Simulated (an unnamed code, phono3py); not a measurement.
# CaO (Lime, Fm-3m): lattice thermal conductivity

Wanted: κ(T), lifetimes and mean free paths for CaO (Lime).

Experimental results on record:
- thermal conductivity 27 W/m/K near room temperature (given in “Combining the AFLOW GIBBS and Elastic Libraries to efficiently and robustly screen thermo-mechanical properties of solids”, 2017, arXiv:1611.05714)
- thermal conductivity 27 W/m/K near room temperature (given in “Predicting the lattice thermal conductivity of solids by solving the Boltzmann transport equation: AFLOW - AAPL an automated, accurate and efficient framework”, 2017, arXiv:1611.05481)

Calculated with the unnamed code; DFT LDA, scalar-relativistic, plane waves, PAW.

## 1. Set-up

It takes space group Fm-3m (No. 225, cubic). The conventional cell has a = 4.813 Å, b = 4.813 Å, c = 4.813 Å, α = 90.00°, β = 90.00°, γ = 90.00°. Ca has 6 O at 2.41 Å nearest. Nearest to O lie 6 Ca at 2.41 Å. Farther neighbours and most contacts between anions are not listed.

## 2. Probe on a coarse mesh

Before spending time, one coarse run tells the gap and the pressure of the starting cell.

input.yaml

```yaml
crystal:
  lattice:
    - [0.0, 2.4065, 2.4065]
    - [2.4065, 0.0, 2.4065]
    - [2.4065, 2.4065, 0.0]
  atoms:
    - { symbol: Ca, position: [0.0, 0.0, 0.0] }
    - { symbol: O, position: [0.5, 0.5, 0.5] }
kpoints:
  mp_grid: { grid: [6, 6, 6] }
hamiltonian:
  xc: lda
scf:
  occupations: { method: gaussian, width: 0.1 }
output:
  forces: true
  stress: true
  eigenvalues: true
```

Command:

```console
$ dft run input.yaml --threads 4 --pin off --max-ram 16384MiB --backend cpu --events-out ev --progress --plain --runs-dir out
```

Numbers of over 12 decimals in the logs are rounded to 6 here.

Output:

```text
Engine: dft, aarch64-unknown-linux-gnu
Pseudopotentials: kind: paw
Pseudopotential: Ca, paw, valence charge 10, recommended cutoff 420 eV (normal), Ca.paw
Pseudopotential: O, paw, valence charge 6, recommended cutoff 420 eV (normal), O.paw
Functional definition: SPW92
  exchange = slater_x
  correlation = pw_c
Crystal: 2 atoms, lattice volume = 27.873 Å³
Basis set: ecut = 420 eV, 537 PW (Γ)
Bands: 12, of which v1, the nominal top of the filled ones, is band 8 counted from 1 (7 counted from 0)
Symmetry: 48 space group operations
Space group: Fm-3m (ITA 225), of the structure as read, at distance tolerance 3.0e-5 Å
k-points: 16 of 216
Non-local potential: Ca, projectors of the file, l = 0: 3, l = 1: 2, l = 2: 2
Non-local potential: O, projectors of the file, l = 0: 2, l = 1: 2, l = 2: 1
PAW form: soft (Blöchl's): semilocal exchange-correlation on the pseudo side does not see the compensation charge
PAW frozen core: Ca, regenerated for the run's functional, and the local potential with it (the file was generated under x = pbe(κ = 0.804, μ = 0.219515), c = pbe(β = 0.066725))
PAW frozen core: O, regenerated for the run's functional, and the local potential with it (the file was generated under x = pbe(κ = 0.804, μ = 0.219515), c = pbe(β = 0.066725))
PAW one-centre angular grid: Ca, 110 points (default); XC on 64 Gauss nodes
PAW one-centre angular grid: O, 110 points (default); XC on 64 Gauss nodes
Initial density: superposition of atomic densities (neutral atoms: chi_scale 0, normalization atom), corrected by the library's trained network
Initial wavefunctions: pseudopotential atomic-orbital guess
Functional: x = slater, c = lda
SCF iter   1: F=—  HF=-2331.614839 eV  |F-HF|=—  |Δ(HF+E_count)|=         —  Δρ=1.60e-2  dr2=6.97e-2  ethr=1.77e-3  ⟨swp⟩=6.8  Hψ=1305  notcnv=0
preconditioner: auto → none  [insulator: Δε(μ)=3.229 eV  Ē_g=17.769 eV  σ=0.100 eV  W_gap=1.00  n_scr=8 (ndim 8)  ℏωp=26.3 eV  f_vac=0.000  D(μ)=0.00/eV (n_scr^D=0)  ε∞_Penn≈3.2]
SCF iter   2: F=—  HF=-2331.596520 eV  |F-HF|=—  |Δ(HF+E_count)|=   1.83e-2  Δρ=3.68e-3  dr2=3.18e-3  ethr=4.36e-4  ⟨swp⟩=1.9  Hψ=349  notcnv=0
SCF iter   3: F=—  HF=-2331.595687 eV  |F-HF|=—  |Δ(HF+E_count)|=   8.33e-4  Δρ=1.09e-3  dr2=1.24e-4  ethr=1.99e-5  ⟨swp⟩=2.5  Hψ=289  notcnv=0
SCF iter   4: F=—  HF=-2331.595644 eV  |F-HF|=—  |Δ(HF+E_count)|=   4.28e-5  Δρ=1.37e-4  dr2=3.88e-6  ethr=7.74e-7  ⟨swp⟩=1.9  Hψ=252  notcnv=0
SCF iter   5: F=—  HF=-2331.595645 eV  |F-HF|=—  |Δ(HF+E_count)|=   9.17e-7  Δρ=1.89e-5  dr2=3.63e-8  ethr=2.42e-8  ⟨swp⟩=2.4  Hψ=326  notcnv=0
SCF iter   6: F=-2331.595645 eV  HF=-2331.595645 eV  |F-HF|=5.55e-9  |Δ(HF+E_count)|=   4.58e-9  Δρ=5.32e-6  dr2=6.27e-9  ethr=2.27e-10  ⟨swp⟩=2.0  Hψ=630  notcnv=0
SCF 1 converged in 6 iterations: F = -2331.595645 eV  dr2 = 6.27e-9
  greatest PAW one-centre occupation: 0.996 electrons in one spin orbital (limit 2), on the Ca atom at site 0 (counted from 0), in its partial waves of l = 0
SCF converged after 6 iterations
Free energy (F): -2331.595645 eV
Harris-Foulkes:  -2331.595645 eV  (|F-HF|=5.55e-9)
Internal energy: -2331.595645 eV  (E = F + TS)
E sigma→0 (E₀):  -2331.595645 eV
Fermi energy:    8.983737 eV
--- Per-component energies (eV) ---
  E_band       = -105.269770
  E_kinetic    = 453.449864
  E_local      = -894.814326  (includes V_loc(G=0)·N_el)
  E_nonlocal   = 116.720892
  E_hartree    = 293.695613
  E_xc         = -209.512001
  E_vxc        = -265.596607  (∫ρ·V_xc dr)
  E_paw        = -963.138356  (= ΣΔE_a)
  E_vpaw       = -102.421865  (= ΣTr[D̂ρ^β])
  E_aug_tail   = 0.002480  (compensation charges beyond the density's cutoff)
  E_ewald      = -1128.379897
  E_core_change = 0.380087  (= ΣΔE_core)
  E_smearing   = -0.000000  (= −TS)
  E_closure    = 0.000000  (closes the sum)
  Σ components = -2331.595645   (vs F -2331.595645, Δ=0.00e0)
--- Forces (eV/Å), atoms counted from 1 ---
  atom   1  Ca    -0.00000000     0.00000000     0.00000000
  atom   2  O      0.00000000    -0.00000000    -0.00000000
  max |Σ_I F_I| component: 2.26e-29 eV/Å
--- Stress (GPa, compression-positive) ---
       -7.385764       0.000000      -0.000000
       -0.000000      -7.385764       0.000000
       -0.000000       0.000000      -7.385764
  P = ⅓ Tr σ = -7.3858 GPa (-73.858 kbar)
--- Band table (eV; the first three rows and the last of 16) ---
  k-point 0: bands = [... 4 lower, -7.9608, 7.2399, 7.2399, 7.2399, 11.7717, 13.3572, 13.3572, 13.3572]
  k-point 1: bands = [... 4 lower, -7.5914, 6.3604, 6.8873, 6.8873, 12.8814, 13.3281, 13.8216, 13.8216]
  k-point 2: bands = [... 4 lower, -6.9973, 5.0828, 6.2903, 6.2903, 13.6539, 14.7892, 14.8929, 14.8929]
  k-point 15: bands = [... 4 lower, -7.4142, 6.0136, 6.1551, 6.4177, 12.1308, 14.8025, 15.5357, 16.7556]
```

The job ended after 0.29 s (4 threads of Arm Neoverse V1, shared host; peak memory 0.25 GiB).

The column dr2 measures how far the density is from self-consistency, as an energy; F and HF (Harris–Foulkes) agree once it is small.

A gap read on the k-mesh alone can miss the band edges.

Numbers from this step:

```yaml
pressure: -7.386 GPa
gap_on_the_k_mesh: 3.488 eV
volume_per_atom: 13.94 Å³
```

The start is under -7.4 GPa at this level and looks like an insulator or semiconductor on this mesh.

## 3. Relaxation

Phonons are second derivatives about a minimum, so cell and atoms are relaxed first, inside the symmetry of the start.

input.yaml, the sections that differ from step 2:

```yaml
kpoints:
  mp_grid: { grid: [8, 8, 8] }
scf:
  occupations: { method: gaussian, width: 0.02 }
output:
  forces: true
  stress: true
  eigenvalues: true
  write_density: true
  write_potential: true
  elf: true
  volumetric_format: npy
relax:
  adjacent_minimum: "off"
  f_tol: 0.005
  max_steps: 80
  cell: { stress_tol: 0.05 }
# crystal, hamiltonian: as in step 2
```

Output:

```text
[...]
Crystal: 2 atoms, lattice volume = 27.873 Å³
Basis set: ecut = 420 eV, 537 PW (Γ)
Bands: 12, of which v1, the nominal top of the filled ones, is band 8 counted from 1 (7 counted from 0)
Symmetry: 48 space group operations
[...]
k-points: 29 of 512
[...]
SCF iter   1: F=—  HF=-2331.615304 eV  |F-HF|=—  |Δ(HF+E_count)|=         —  Δρ=1.62e-2  dr2=7.15e-2  ethr=1.77e-3  ⟨swp⟩=7.3  Hψ=2437  notcnv=0
[...]
SCF iter   6: F=-2331.596076 eV  HF=-2331.596076 eV  |F-HF|=1.62e-9  |Δ(HF+E_count)|=   6.20e-9  Δρ=2.89e-6  dr2=1.98e-9  ethr=1.35e-10  ⟨swp⟩=5.0  Hψ=1723  notcnv=0
SCF 1 converged in 6 iterations: F = -2331.596076 eV  dr2 = 1.98e-9
[...]
relax step   1: F+E_penalty+E_count = -2331.59607551 eV  Δ(F+E_penalty+E_count) = +0.000e0 eV  max|allowed force component| = 6.548e-29 eV/Å  Δτ_max = 0.0000 Å  P = -7.385 GPa  Ω = 27.873 Å³  (6 SCF iters, dr2 threshold 1.00e-7 eV, accepted)
Crystal: 2 atoms, lattice volume = 25.721 Å³
Basis set: ecut = 420 eV, 531 PW (Γ)
[...]
iter 1 solved again at ethr=2.03e-5 eV; its pass at ethr=3.10e-3 eV (dr2=3.25e-3 eV) is discarded
[...]
SCF iter   6: F=-2331.643220 eV  HF=-2331.643220 eV  |F-HF|=2.18e-10  |Δ(HF+E_count)|=   8.17e-8  Δρ=3.57e-6  dr2=1.05e-9  ethr=1.15e-9  ⟨swp⟩=5.2  Hψ=1879  notcnv=0
SCF 2 converged in 6 iterations: F = -2331.643220 eV  dr2 = 1.05e-9
relax step   2: F+E_penalty+E_count = -2331.64321976 eV  Δ(F+E_penalty+E_count) = -4.714e-2 eV  max|allowed force component| = 7.971e-30 eV/Å  Δτ_max = 0.0000 Å  P = +2.245 GPa  Ω = 25.721 Å³  energy of the carried Pulay correction = +8.206e-3 eV  (6 SCF iters, dr2 threshold 2.00e-7 eV, accepted)
Crystal: 2 atoms, lattice volume = 26.192 Å³
[...]
SCF iter   5: F=-2331.644296 eV  HF=-2331.644296 eV  |F-HF|=9.43e-10  |Δ(HF+E_count)|=   2.00e-7  Δρ=9.06e-6  dr2=7.29e-9  ethr=1.25e-9  ⟨swp⟩=8.0  Hψ=2367  notcnv=0
SCF 3 converged in 5 iterations: F = -2331.644296 eV  dr2 = 7.29e-9
relax step   3: F+E_penalty+E_count = -2331.64429595 eV  Δ(F+E_penalty+E_count) = -1.076e-3 eV  max|allowed force component| = 6.689e-30 eV/Å  Δτ_max = 0.0000 Å  P = -0.217 GPa  Ω = 26.192 Å³  energy of the carried Pulay correction = +6.352e-3 eV  (5 SCF iters, dr2 threshold 2.00e-7 eV, accepted)
[...]
relax step   4: F+E_penalty+E_count = -2331.64449013 eV  Δ(F+E_penalty+E_count) = -1.942e-4 eV  max|allowed force component| = 7.889e-30 eV/Å  Δτ_max = 0.0000 Å  P = -0.005 GPa  Ω = 26.150 Å³  energy of the carried Pulay correction = +6.517e-3 eV  (4 SCF iters, dr2 threshold 1.18e-7 eV, accepted)
[...]
relax step   5: F+E_penalty+E_count = -2331.63953459 eV  Δ(F+E_penalty+E_count) = +4.956e-3 eV  max|allowed force component| = 3.155e-30 eV/Å  Δτ_max = 0.0000 Å  P = -0.317 GPa  Ω = 26.150 Å³  stress off target by 3.17e-1 GPa  SCF on the basis re-selected at this cell (its energy is not comparable with the rows above)  (7 SCF iters)
[...]
relax step   6: F+E_penalty+E_count = -2331.63984682 eV  Δ(F+E_penalty+E_count) = -3.122e-4 eV  max|allowed force component| = 5.719e-30 eV/Å  Δτ_max = 0.0000 Å  P = +0.001 GPa  Ω = 26.087 Å³  energy of the carried Pulay correction = +2.498e-4 eV  (4 SCF iters, dr2 threshold 2.00e-7 eV, accepted)
[...]
SCF iter   1: F=—  HF=-2331.639768 eV  |F-HF|=—  |Δ(HF+E_count)|=         —  Δρ=1.27e-5  dr2=2.25e-8  ethr=2.30e-6  ⟨swp⟩=2.2  Hψ=3250  notcnv=0
eigensolver tolerance schedule: the retry pair's looser diagonalisation over-reported the residual by 16379.53 of it (diagonalisation noise at an unbounded share of the residual, at the tolerance the schedule requests for it); recorded, not acted on — ethr = c·dr2/N_el stays at c = 1.0e-1
[...]
SCF iter   2: F=—  HF=-2331.639767 eV  |F-HF|=—  |Δ(HF+E_count)|=   7.49e-7  Δρ=9.65e-6  dr2=2.21e-8  ethr=1.41e-10  ⟨swp⟩=2.7  Hψ=619  notcnv=0
[...]
SCF iter   5: F=-2331.639767 eV  HF=-2331.639767 eV  |F-HF|=1.64e-11  |Δ(HF+E_count)|=  2.96e-11  Δρ=2.80e-7  dr2=1.71e-11  ethr=1.00e-12  ⟨swp⟩=4.0  Hψ=1558  notcnv=0
SCF 7 converged in 5 iterations: F = -2331.639767 eV  dr2 = 1.71e-11
relax step   7: F+E_penalty+E_count = -2331.63976744 eV  Δ(F+E_penalty+E_count) = +7.938e-5 eV  max|allowed force component| = 1.098e-29 eV/Å  Δτ_max = 0.0000 Å  P = -0.007 GPa  Ω = 26.087 Å³  stress off target by 7.15e-3 GPa  SCF on the basis re-selected at this cell (its energy is not comparable with the rows above)  (5 SCF iters)
[...]
SCF converged after 5 iterations
Free energy (F): -2331.639767 eV
[...]
Internal energy: -2331.639767 eV  (E = F + TS)
E sigma→0 (E₀):  -2331.639767 eV
Fermi energy:    9.720034 eV
[...]
--- Stress (GPa, compression-positive) ---
       -0.007148      -0.000000      -0.000000
       -0.000000      -0.007148      -0.000000
       -0.000000      -0.000000      -0.007148
  P = ⅓ Tr σ = -0.0071 GPa (-0.071 kbar)
--- Band table (eV; the first three rows and the last of 29) ---
  k-point 0: bands = [... 4 lower, -7.3324, 7.9948, 7.9948, 7.9948, 13.0830, 14.2648, 14.2648, 14.2648]
  k-point 1: bands = [... 4 lower, -7.0269, 7.4269, 7.7558, 7.7558, 13.7761, 14.2286, 14.5553, 14.5553]
  k-point 2: bands = [... 4 lower, -6.4520, 6.3513, 7.2496, 7.2496, 14.3158, 15.2637, 15.3212, 15.3212]
  k-point 28: bands = [... 4 lower, -6.5536, 6.5878, 6.9273, 6.9273, 14.3827, 14.3827, 16.8154, 17.9650]
--- Relaxed structure (5 steps of the walk, 5 accepted, 2 SCFs on fresh bases) ---
  F+E_penalty+E_count = -2331.63976744 eV   max|allowed force component| = 1.098e-29 eV/Å   (the final SCF, on the basis selected at the relaxed cell)
  cell:  # Å, volume = 26.0869 Å³
    - [0, 2.353951, 2.353951]
    - [2.353951, 0, 2.353951]
    - [2.353951, 2.353951, 0]
  atoms:
    - { symbol: Ca, position: [0, 0, 0] }
    - { symbol: O, position: [0.5, 0.5, 0.5] }
```

Run time: 2 s. Hardware: 4 threads; peak memory 0.28 GiB; 6.2 s of CPU time.

Step by step:

```csv
step,energy less that of the first step (eV),largest force component (eV/Å),pressure (GPa),volume (Å³)
1,0.0000,0.0000,-7.38,27.87
2,-0.0471,0.0000,2.25,25.72
3,-0.0482,0.0000,-0.22,26.19
4,-0.0484,0.0000,-0.01,26.15
5*,-0.0435,0.0000,-0.32,26.15
6,-0.0438,0.0000,0.00,26.09
7*,-0.0437,0.0000,-0.01,26.09
```

Relaxation steps marked * repeat the geometry before them on a plane-wave basis chosen anew for their cell, so energy and pressure can jump there.

The run keeps the 48 symmetry operations that it works with, so distortions that break them were not tested.

```csv
"conventional cell, symmetrised",before,after,change
a (Å),4.813,4.708,-2.2 %
b (Å),4.813,4.708,-2.2 %
c (Å),4.813,4.708,-2.2 %
volume (Å³/atom),13.94,13.04,-6.4 %
```

The relaxed structure:

```cif
data_structure
_symmetry_space_group_name_H-M 'P 1'
_symmetry_Int_Tables_number 1
_cell_length_a 3.3290
_cell_length_b 3.3290
_cell_length_c 3.3290
_cell_angle_alpha 60.000
_cell_angle_beta 60.000
_cell_angle_gamma 60.000
_cell_volume 26.09
loop_
_atom_site_label
_atom_site_type_symbol
_atom_site_fract_x
_atom_site_fract_y
_atom_site_fract_z
_atom_site_occupancy
Ca1 Ca 0.00000 0.00000 0.00000 1
O2 O 0.50000 0.50000 0.50000 1
```

Numbers from this step:

```
pressure          : -0.007148 GPa
gap on the k-mesh : 3.451 eV
volume per atom   : 13.04 Å³
```

Electrostatic potential energy in the ac plane of the conventional cell at fractional y = 0.000, with atoms of Ca and O within 0.2 Å of it. With pseudopotentials it is smooth inside the atoms' cores, unlike the true potential.

Values in eV, 14 rows by 14 columns, each cell a mean:
```
-54 -40 -11   6  11  -7 -32 -38 -22   7   9  -1 -25 -50
-30 -18  -1   8  11   9  -7 -12   2  12  10   5  -9 -25
 -2   2   7  10  12  11  11  10  11  12  11   9   5  -1
  9  10  11  11  10   8   6   5   7   9  11  11  10   9
  4  10  12  11   7  -1 -11 -14  -6   4   9  12  12   7
-27 -11  10  10   2 -18 -40 -46 -30  -6   7  11   2 -22
-47 -27   4   9  -2 -30 -54 -55 -46 -14   5  10 -12 -38
-38 -22   7   9  -1 -25 -50 -54 -40 -11   6  11  -7 -32
-12   2  12  10   5  -9 -25 -30 -18  -1   8  11   9  -7
 10  11  12  11   9   5  -1  -2   2   7  10  12  11  11
  5   7   9  11  11  10   9   9  10  11  11  10   8   6
-14  -6   4   9  12  12   7   4  10  12  11   7  -1 -11
-46 -30  -6   7  11   2 -22 -27 -11  10  10   2 -18 -40
-55 -46 -14   5  10 -12 -38 -47 -27   4   9  -2 -30 -54
```
Columns run along a (4.7 Å; values clipped at the 3rd and 97th percentile), rows up along c (4.7 Å), edges of the conventional cell, whose origin can differ from the input's. Atoms in or near the plane, at fractional coordinates: Ca at (0.00, 0.00), Ca at (0.50, 0.50), O at (0.50, 0.00), O at (0.00, 0.50).

ELF in the ac plane of the conventional cell at fractional y = 0.000, with atoms of Ca and O within 0.2 Å of it. It is the smooth field of the valence electrons, not physical close to the nuclei.

Ten even steps from '_' (0.04) to '@' (0.85), each cell a mean:
```
@@@@##..++@@##**@@%%::--@@@@
@@%%==__==%%@@@@@@##....##@@
==::____::==++++++--____..--
::::..______......______..::
%%##++..__==##%%**::__--##%%
%%@@##::::%%@@@@@@**..++@@@@
==%%%%::==@@@@@@@@%%..++@@**
**@@%%::--@@@@@@@@##..++@@##
@@@@##....##@@@@%%==__==%%@@
++++--____..--==::____::==++
....______..::::::..______..
%%**::__--##%%%%##++..__==##
@@@@**..++@@@@%%@@##::::%%@@
@@@@%%..++@@**==%%%%::==@@@@
```
Columns run along a (4.7 Å), rows up along c (4.7 Å), edges of the conventional cell, whose origin can differ from the input's. Atoms in or near the plane, at fractional coordinates: Ca at (0.00, 0.00), Ca at (0.50, 0.50), O at (0.50, 0.00), O at (0.00, 0.50).

Valence density in the ac plane of the conventional cell at fractional y = 0.000, with atoms of Ca and O within 0.2 Å of it. It is the smooth field of the valence electrons, not physical close to the nuclei.

Ten even steps from '_' (0.1 e/Å³) to '@' (7.0 e/Å³), each cell a mean:
```
%%++..____::**%%==..____--##
--::________::::..______..--
____________________________
____________________________
..__________......________..
++::______::++**--..____..==
@@++..____--%%@@**..____::%%
%%==..____--##%%++..____::**
::..______..----::________::
____________________________
____________________________
....________....__________..
**--..____..==++::______::++
@@**..____::%%@@++..____--%%
```
Columns run along a (4.7 Å), rows up along c (4.7 Å), edges of the conventional cell, whose origin can differ from the input's. Atoms in or near the plane, at fractional coordinates: Ca at (0.00, 0.00), Ca at (0.50, 0.50), O at (0.50, 0.00), O at (0.00, 0.50).

The relaxation ends with a pressure of -0.01 GPa.

## 4. Relaxing to small residual forces and stress

The relaxation is repeated with tighter thresholds on force and stress, since phonons are sensitive to what is left; a change of mesh or smearing in the input moves the cell too.

input.yaml

```yaml
crystal:
  lattice:
    - [0.0, 2.3539509344, 2.3539509344]
    - [2.3539509344, 0.0, 2.3539509344]
    - [2.3539509344, 2.3539509344, 0.0]
  atoms:
    - { symbol: Ca, position: [0.0, 0.0, 0.0] }
    - { symbol: O, position: [0.5, 0.5, 0.5] }
kpoints:
  mp_grid: { grid: [9, 9, 9] }
hamiltonian:
  xc: lda
scf:
  occupations: { method: fixed }
output:
  forces: true
  stress: true
  eigenvalues: true
relax:
  adjacent_minimum: "off"
  f_tol: 0.001
  max_steps: 60
  cell: { stress_tol: 0.01 }
```

Output:

```text
[...]
Crystal: 2 atoms, lattice volume = 26.087 Å³
Basis set: ecut = 420 eV, 531 PW (Γ)
Bands: 12, of which v1, the nominal top of the filled ones, is band 8 counted from 1 (7 counted from 0)
Symmetry: 48 space group operations
[...]
k-points: 35 of 729
[...]
k-point 34: bands = [... 4 lower, -6.5248, 6.4869, 6.8833, 7.0022, 13.9319, 14.9437, 16.8639, 17.8380]
--- Relaxed structure (1 steps of the walk, 1 accepted, 1 SCFs on fresh bases) ---
[...]
cell:  # Å, volume = 26.0869 Å³
    - [0.0, 2.3539509344, 2.3539509344]
    - [2.3539509344, 0.0, 2.3539509344]
    - [2.3539509344, 2.3539509344, 0.0]
  atoms:
    - { symbol: Ca, position: [0.0, 0.0, 0.0] }
    - { symbol: O, position: [0.500000, 0.500000, 0.500000] }
[key lines of the parts left out:]
SCF converged after 5 iterations
Free energy (F): -2331.639692 eV
Fermi energy:    7.994730 eV
P = ⅓ Tr σ = -0.0084 GPa (-0.084 kbar)
```

Run time: 0.68 s. Hardware: 4 threads; peak memory 0.27 GiB.

Little changed from the start: no atom moved by 0.005 Å and no cell edge by 0.1 %.

This step gave:

- pressure: -0.008414 GPa
- gap on the k-mesh: 3.511 eV

The residual pressure is -0.0084 GPa, small enough for phonons.

## 5. An input with a fault

This input was changed on purpose, to see how the program answers.

input.yaml, the sections that differ from step 4:

```yaml
kpoints:
  mp_grid: { grid: [6, 6, 6] }
scf:
  occupations: { method: fixed }
  max_iter: 100
output:
  eigenvalues: true
phonons:
  supercell: [2, 2, 2]
  dielectric: false
  third_order: { supercell: [2, 2, 2], pair_cutoff: 2.504 }
  lattice_thermal_conductivity:
    qmesh: [11, 11, 11]
    temperatures: [300]
    isotope_mass_variance:
      - { species: Ca, variance: -0.0001 }
      - { species: O, variance: -0.0001 }
# crystal, hamiltonian: as in step 4
# relax: removed
```

Output:

```text
Error: 2 input errors — fix all and re-run
  1. invalid value for `phonons.lattice_thermal_conductivity.isotope_mass_variance[].variance`: must be finite and ≥ 0; got -0.0001
  2. invalid value for `phonons.lattice_thermal_conductivity.isotope_mass_variance[].variance`: must be finite and ≥ 0; got -0.0001
```

It took 0.03 s on 4 threads; peak memory 0.031 GiB.

The input was rejected at the start.

The program's message: “Error: 2 input errors — fix all and re-run
  1. invalid value for `phonons.lattice_thermal_conductivity.isotope_mass_variance[].variance`: must be finite and ≥ 0; got -0.0001
  2. invalid value for `p …”

The fault put into the input: a negative mass variance.

(Part 1 of 4 ends here.)

[Logs are printed without paths, hosts, clocks, repeated set-up lines and the standing remarks that a program may print on its own settings, such as how far it seeks lower states.]

[Hosts, paths, dates, database ids (printed as entryN), source tags and the programs' standing remarks are cut or masked in the printed files.]

[A step with changed settings may run another functional than the one named; its input shows which.]
